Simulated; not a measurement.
# Charge state +2 of V_N-Be_Ga in GaN (F-43m)

How does the lattice of GaN (F-43m) respond to V_N-Be_Ga at charge +2, and which states lie at the filling edge? The model is a cell of 54 host atoms with 1 site emptied and Be put on another atom's site.

Program: an electronic-structure code. Level of theory: plane-wave PAW DFT, r2SCAN; relaxation and single points of a defect supercell at fixed charge in a uniform background. Results are calculated unless marked as measured.

This is a report of a sequence of runs, with most program output left out.

### 1. The starting structure

The cell holds 53 atoms: 26 Ga, 26 N and 1 Be. Its edges and angles: a = 9.542 Å, b = 9.542 Å, c = 9.542 Å, α = 60.0°, β = 60.0°, γ = 60.0°. It derives from GaN (space group F-43m). Nearest the centre at fractional (0.375, 0.542, 0.375): Be32 at 0.97 Å, N16 at 2.45 Å, N31 at 2.45 Å, Ga44 at 2.45 Å, N33 at 2.45 Å, Ga28 at 2.45 Å, Ga27 at 2.45 Å, N26 at 3.33 Å. The cell carries charge +2.

Coordinates:

```xyz
53
Lattice="0.0000 6.7473 6.7473 6.7473 0.0000 6.7473 6.7473 6.7473 0.0000" Properties=species:S:1:pos:R:3 pbc="T T T"
Ga    0.0000    0.0000    0.0000
N     1.1245    1.1245    1.1245
Ga    2.2491    2.2491    0.0000
N     3.3736    3.3736    1.1245
Ga    4.4982    4.4982    0.0000
N     5.6227    5.6227    1.1245
Ga    2.2491    0.0000    2.2491
N     3.3736    1.1245    3.3736
Ga    4.4982    2.2491    2.2491
N     5.6227    3.3736    3.3736
Ga    6.7473    4.4982    2.2491
N     7.8718    5.6227    3.3736
Ga    4.4982    0.0000    4.4982
N     5.6227    1.1245    5.6227
Ga    6.7473    2.2491    4.4982
N     7.8718    3.3736    5.6227
Ga    8.9964    4.4982    4.4982
N    10.1209    5.6227    5.6227
Ga    0.0000    2.2491    2.2491
N     1.1245    3.3736    3.3736
Ga    2.2491    4.4982    2.2491
N     3.3736    5.6227    3.3736
Ga    4.4982    6.7473    2.2491
N     5.6227    7.8718    3.3736
Ga    2.2491    2.2491    4.4982
N     3.3736    3.3736    5.6227
Ga    4.4982    4.4982    4.4982
Ga    6.7473    6.7473    4.4982
N     7.8718    7.8718    5.6227
Ga    4.4982    2.2491    6.7473
N     5.6227    3.3736    7.8718
Be    6.7473    4.4982    6.7473
N     7.8718    5.6227    7.8718
Ga    8.9964    6.7473    6.7473
N    10.1209    7.8718    7.8718
Ga    0.0000    4.4982    4.4982
N     1.1245    5.6227    5.6227
Ga    2.2491    6.7473    4.4982
N     3.3736    7.8718    5.6227
Ga    4.4982    8.9964    4.4982
N     5.6227   10.1209    5.6227
Ga    2.2491    4.4982    6.7473
N     3.3736    5.6227    7.8718
Ga    4.4982    6.7473    6.7473
N     5.6227    7.8718    7.8718
Ga    6.7473    8.9964    6.7473
N     7.8718   10.1209    7.8718
Ga    4.4982    4.4982    8.9964
N     5.6227    5.6227   10.1209
Ga    6.7473    6.7473    8.9964
N     7.8718    7.8718   10.1209
Ga    8.9964    8.9964    8.9964
N    10.1209   10.1209   10.1209
```

Screening for the image-charge correction: ε∞ = 6.00, ε0 = 10.56, computed on the host (DFPT, PBEsol, on the r2SCAN cell), and a cell off the functional's own equilibrium shifts the ionic part.

The cell's shortest repeat is 9.5 Å.

### 2. Relaxing the atoms, r2SCAN

Random displacements of about 0.05 Å break the site symmetry at the start, so that the relaxation can reach a distorted minimum if there is one. Forces are taken on a 2×2×2 shifted mesh. The cell holds 2 electrons fewer than the neutral one, with a uniform background that keeps it neutral on the whole.

File qp2.relax/input.yaml:

```yaml
crystal:
  lattice:
    - [0.0, 2.24909694, 2.24909694]
    - [2.24909694, 0.0, 2.24909694]
    - [2.24909694, 2.24909694, 0.0]
  atoms:
    - { symbol: Ga, position: [0.0, 0.0, 0.0] }
    - { symbol: "N", position: [0.25, 0.25, 0.25] }
  supercell: [3, 3, 3]
  defects: [{ vacancy: 27 }, { substitution: { at: 32, symbol: Be } }]
total_charge: 2
basis:
  ecutwfc: 500
  xc_grid: 2
hamiltonian:
  xc: r2scan
  pseudopotentials: { kind: paw, paw: { folder: soft_1 } }
kpoints:
  mp_grid: { grid: [2, 2, 2], shift: [0.5, 0.5, 0.5] }
scf:
  occupations: { method: fixed }
  max_iter: 80
output:
  forces: true
  charged_corrections:
    epsilon: 6.0
    static_epsilon: 10.56
    defect_position: [0.375, 0.541667, 0.375]
relax:
  f_tol: 0.02
  max_steps: 80
  random_displacement: { amplitude: 0.05, seed: 8911 }
checkpoint:
  write: "../qp2.relax.run"
  compress: false
  write_wavefunctions: true
  write_every: 100000
```

Command:

```sh
dft run input.yaml --threads 8 --pin off --max-ram 15073MiB --backend cpu --events-out ev --progress --plain --runs-dir out
```

Run time: 3.2 min. Hardware: 8 threads of Arm Neoverse V2, shared host; peak memory 5.2 GiB; 25 min of CPU time.

Relaxation path:

| step | energy less that of the first step (eV) | largest force component (eV/Å) |
| --- | --- | --- |
| 1 | 0.0000 | 2.1583 |
| 2 | -1.9833 | 1.4264 |
| 3 | -3.7437 | 0.9995 |
| 4 | -4.1193 | 0.6821 |
| 5 | -4.2158 | 0.4316 |
| 6 | -4.2529 | 0.0605 |
| 7 | -4.2541 | 0.0134 |

The atoms that moved most (Å, from the sites as typed, ahead of the random displacement, the mean shift of all atoms taken out):

| atom | dx | dy | dz | length |
| --- | --- | --- | --- | --- |
| Be32 | 0.259 | -0.260 | 0.259 | 0.449 |
| Ga44 | -0.216 | 0.216 | 0.198 | 0.364 |
| Ga28 | 0.198 | 0.216 | -0.216 | 0.364 |
| Ga27 | -0.216 | -0.198 | -0.216 | 0.364 |
| N31 | 0.089 | 0.075 | -0.075 | 0.138 |
| N33 | -0.075 | -0.089 | -0.075 | 0.138 |
| N16 | -0.075 | 0.075 | 0.089 | 0.138 |
| Ga19 | 0.008 | 0.042 | -0.042 | 0.060 |

The largest force component ends at 0.0134 eV/Å, within the tolerance of 0.02 eV/Å. The energy fell by 4.25 eV, counted from the randomly displaced start.

The atoms nearest to the centre after the run:

| atom | distance (Å) |
| --- | --- |
| Be32 | 1.425 |
| N16 | 2.327 |
| N31 | 2.329 |
| N33 | 2.332 |
| Ga27 | 2.792 |
| Ga28 | 2.795 |
| Ga44 | 2.798 |
| Ga15 | 3.290 |
| Ga30 | 3.292 |
| Ga17 | 3.292 |
| Ga48 | 3.295 |
| Ga34 | 3.295 |
| Ga50 | 3.297 |
| N10 | 3.307 |
| N26 | 3.309 |
| N12 | 3.309 |

### 3. Single point on the relaxed structure

This run also reports how far each state near the gap is spread.

File qp2.point/input.yaml:

```yaml
crystal:
  checkpoint: "../qp2.relax.run"
  host: checkpoint
total_charge: 2
basis:
  ecutwfc: 500
  xc_grid: 2
hamiltonian:
  xc: r2scan
  pseudopotentials: { kind: paw, paw: { folder: soft_1 } }
kpoints:
  mp_grid: { grid: [2, 2, 2], shift: [0.5, 0.5, 0.5] }
scf:
  occupations: { method: fixed }
  max_iter: 80
output:
  forces: true
  eigenvalues: true
  charged_corrections:
    epsilon: 6.0
    static_epsilon: 10.56
    defect_position: [0.375, 0.541667, 0.375]
  eigenstates: { localisation: true }
  populations: true
checkpoint:
  read: "../qp2.relax.run"
  write: "../qp2.point.run"
  compress: false
  write_wavefunctions: false
  write_every: 100000
```

It took 26 s on 8 threads; peak memory 4.3 GiB; 3.3 min of CPU time.

From eigenstates.tsv, first k-point; energies on the run's zero. The participation number counts the atoms that a state is spread over, of 53; bands count from 0.

| spin | band | energy (eV) | occupation | participation | largest share on | share |
| --- | --- | --- | --- | --- | --- | --- |
| both | 228 | 8.337 | 2.00 | 23.8 | N53 | 0.08 |
| both | 229 | 8.344 | 2.00 | 29.5 | N16 | 0.07 |
| both | 230 | 8.491 | 2.00 | 34.2 | N33 | 0.05 |
| both | 231 | 8.515 | 2.00 | 31.1 | N33 | 0.07 |
| both | 232 | 8.936 | 2.00 | 28.6 | N18 | 0.05 |
| both | 233 | 8.976 | 2.00 | 25.5 | N18 | 0.07 |
| both | 234 | 10.411 | 0.00 | 11.6 | Ga28 | 0.16 |
| both | 235 | 12.032 | 0.00 | 45.9 | Ga27 | 0.05 |
| both | 236 | 12.987 | 0.00 | 15.1 | Ga27 | 0.20 |
| both | 237 | 13.356 | 0.00 | 12.8 | Ga28 | 0.17 |
| both | 238 | 13.489 | 0.00 | 19.9 | Ga27 | 0.17 |

Under r2SCAN at the first k-point of a 2×2×2 shifted mesh, the highest filled state is spread over 25 of 53 atoms, and the lowest empty one, 1.44 eV above it, is spread over 12 of 53 atoms.

Valence electrons by atom (Löwdin), nearest atoms first, with the excess over far atoms of the same element, which can also hold differences between inequivalent host sites (the log counts sites from 0):

| atom | distance from the centre (Å) | electrons | excess |
| --- | --- | --- | --- |
| Be32 | 1.43 | 0.435 | - |
| N16 | 2.33 | 5.990 | 0.205 |
| N31 | 2.33 | 5.990 | 0.205 |
| N33 | 2.33 | 5.990 | 0.205 |
| Ga27 | 2.79 | 12.113 | -0.024 |
| Ga28 | 2.80 | 12.114 | -0.023 |
| Ga44 | 2.80 | 12.114 | -0.023 |
| Ga15 | 3.29 | 12.142 | 0.004 |

### 4. A variation

A result that moves with a numerical setting isn't converged in it, so settings are changed against the first run's last step.

File qp2.try0/input.yaml:

```yaml
crystal:
  lattice:
    - [0.0, 6.74729083, 6.74729083]
    - [6.74729083, 0.0, 6.74729083]
    - [6.74729083, 6.74729083, 0.0]
  atoms:
    - { symbol: Ga, position: [-2.75e-05, 0.00031912, -0.00042183] }
    - { symbol: "N", position: [0.08269461, 0.08606699, 0.08229584] }
    - { symbol: Ga, position: [0.00708336, -0.00531173, 0.33263973] }
    - { symbol: "N", position: [0.08267314, 0.08609393, 0.41600586] }
    - { symbol: Ga, position: [-3.417e-05, 0.00032545, 0.66718496] }
    - { symbol: "N", position: [0.08366996, 0.08385445, 0.74977208] }
    - { symbol: Ga, position: [-1.781e-05, 0.33517654, -0.00042011] }
    - { symbol: "N", position: [0.08298594, 0.41889948, 0.08259379] }
    - { symbol: Ga, position: [-3.556e-05, 0.33519866, 0.33231124] }
    - { symbol: "N", position: [0.08329079, 0.4188971, 0.41769842] }
    - { symbol: Ga, position: [-0.00095478, 0.33135759, 0.66832641] }
    - { symbol: "N", position: [0.08328342, 0.41889556, 0.74718622] }
    - { symbol: Ga, position: [-0.00089842, 0.67056938, -0.00129421] }
    - { symbol: "N", position: [0.08329178, 0.75138663, 0.08289736] }
    - { symbol: Ga, position: [0.00400755, 0.67139895, 0.33101768] }
    - { symbol: "N", position: [0.1013123, 0.74571822, 0.41002537] }
    - { symbol: Ga, position: [0.00402636, 0.67140432, 0.66063415] }
    - { symbol: "N", position: [0.08328261, 0.75139024, 0.74952288] }
    - { symbol: Ga, position: [0.33305736, -0.0053402, 0.00669498] }
    - { symbol: "N", position: [0.41639984, 0.0860908, 0.08228474] }
    - { symbol: Ga, position: [0.33303213, -0.00530026, 0.33262533] }
    - { symbol: "N", position: [0.41863303, 0.08000391, 0.41824565] }
    - { symbol: Ga, position: [0.33159196, -0.00362919, 0.66954184] }
    - { symbol: "N", position: [0.41864368, 0.07997863, 0.75017945] }
    - { symbol: Ga, position: [0.33271243, 0.33519553, -0.00043284] }
    - { symbol: "N", position: [0.41808619, 0.41890002, 0.08289743] }
    - { symbol: Ga, position: [0.31895466, 0.31629098, 0.31855485] }
    - { symbol: Ga, position: [0.31894222, 0.31626652, 0.71330496] }
    - { symbol: "N", position: [0.41809893, 0.41892371, 0.74718442] }
    - { symbol: Ga, position: [0.33142417, 0.67140823, 0.00362709] }
    - { symbol: "N", position: [0.41042564, 0.74570899, 0.10095083] }
    - { symbol: Be, position: [0.31437031, 0.72457287, 0.31405398] }
    - { symbol: "N", position: [0.41038992, 0.74575908, 0.40997425] }
    - { symbol: Ga, position: [0.33141145, 0.67143055, 0.66059632] }
    - { symbol: "N", position: [0.4167786, 0.74805172, 0.7511287] }
    - { symbol: Ga, position: [0.66757286, 0.00031771, -0.00042144] }
    - { symbol: "N", position: [0.75016267, 0.08385432, 0.0832748] }
    - { symbol: Ga, position: [0.66992523, -0.00362497, 0.33119747] }
    - { symbol: "N", position: [0.75057817, 0.07997161, 0.41825143] }
    - { symbol: Ga, position: [0.66993229, -0.00363785, 0.66955837] }
    - { symbol: "N", position: [0.75015702, 0.08386793, 0.74976874] }
    - { symbol: Ga, position: [0.66871507, 0.33136287, -0.00134816] }
    - { symbol: "N", position: [0.74760247, 0.41888627, 0.08288526] }
    - { symbol: Ga, position: [0.71370282, 0.31626409, 0.31855169] }
    - { symbol: "N", position: [0.74758044, 0.41892222, 0.41770731] }
    - { symbol: Ga, position: [0.66871754, 0.33138655, 0.66833804] }
    - { symbol: "N", position: [0.75037486, 0.41677378, 0.74998115] }
    - { symbol: Ga, position: [0.66100414, 0.67139896, 0.00364187] }
    - { symbol: "N", position: [0.74992092, 0.75137823, 0.08289278] }
    - { symbol: Ga, position: [0.66098654, 0.67142448, 0.33101768] }
    - { symbol: "N", position: [0.75151818, 0.74804433, 0.41639697] }
    - { symbol: Ga, position: [0.66692256, 0.66705061, 0.66654935] }
    - { symbol: "N", position: [0.75152485, 0.74803812, 0.75112259] }
  host:
    repeats: [3, 3, 3]
    atoms:
      - { symbol: Ga, position: [0.0, 0.0, 0.0] }
      - { symbol: "N", position: [0.25, 0.25, 0.25] }
total_charge: 2
basis:
  ecutwfc: "36.7 Ry"
  xc_grid: 3
hamiltonian:
  xc: r2scan
  pseudopotentials: { kind: paw, paw: { folder: soft_1 } }
kpoints:
  mp_grid: { grid: [2, 2, 2], shift: [0.5, 0.5, 0.5] }
scf:
  occupations: { method: fixed }
  max_iter: 80
output:
  forces: true
  eigenvalues: true
  charged_corrections:
    epsilon: 6.0
    static_epsilon: 10.56
    defect_position: [0.375, 0.541667, 0.375]
```

It took 44 s on 8 threads; peak memory 4.7 GiB; 5.7 min of CPU time.

The change under test: basis.ecutwfc = "36.7 Ry" (was 500) and basis.xc_grid = 3 (was 2). Keys that steer the run, such as step limits, occupations and the start, can differ too, as the input shows.

The energy moves by 0.003 eV against the sound run on this structure.

From the caveats of place-levels on the r2SCAN run of this state at a 2×2×2 shifted mesh, each cut to its opening words:

- charge +2: its alignment with the host at atomic sites is doubtful: the mean over the far sites moves by -0.0834 eV from their farther parts to their nearer, more than [...]
- charge +2: the far atoms show a dipole or second moment of the defect's charge, for which the correction takes or leaves out 0.949 eV: further moments aren't read, and [...]
- charge +2: its displacements don't fall off away from the defect: farther atoms stand 0.014 Å off the host's places

### 5. Summary of results

```json
{
 "charge": "+2",
 "total moment": "none, the run has no spin polarisation",
 "energy gained in the first finished relaxation of this state as set up": "4.25 eV, from the randomly displaced start",
 "largest displacement from the ideal sites": "0.45 Å",
 "atoms nearest to the centre": "Be 1.43, N 2.33, N 2.33, N 2.33, Ga 2.79, Ga 2.80, Ga 2.80 Å",
 "correction by place-levels, image charge and alignment (r2SCAN)": "0.05 eV",
 "highest filled state at the first k-point": "spread over 25 of 53 atoms",
 "lowest empty state at the first k-point": "1.44 eV above it, spread over 12 of 53 atoms"
}
```

What this shows: At charge +2 the cell relaxes by 4.25 eV from its start (a figure that depends in part on that start) in its first finished relaxation; after the last one (r2SCAN) atoms stand up to 0.45 Å from the ideal sites; at the first k-point the highest filled state is spread over 25 of 53 atoms and the lowest empty one lies 1.44 eV above it. place-levels (r2SCAN) holds charge +2 at 0 μB (lowest) and 2 μB (0.88 eV over the lowest), and puts (+3/+2) at -0.01 eV (with band filling) and (+2/+1) at 0.27 eV above the valence top, with a gap of 2.17 eV. The energy fell by 4.254 eV from the randomly displaced start; against the sites as typed, Be32 ends farthest off, by 0.45 Å, once the mean shift is taken out. Against a neutral run at the same places, place-levels reads the difference in charge as narrow (0.81 Å where it is widest against the cell, wide from 1.35 Å); the carrier so read can be that of either run. Limits: r2SCAN makes the gap too small and tends to spread out bound carriers.

[Logs are printed without paths, hosts, clocks, repeated set-up lines and the standing remarks that a program may print on its own settings, such as how far it seeks lower states.]

[Hosts, paths, dates, database ids (printed as entryN), source tags and the programs' standing remarks are cut or masked in the printed files.]

[A defect's name tells the site on which it was built; relaxed atoms can leave that site.]

[For some hosts the program warned that the k-mesh of the response run may be too coarse for force constants and the static dielectric constant; such warnings are not shown here.]
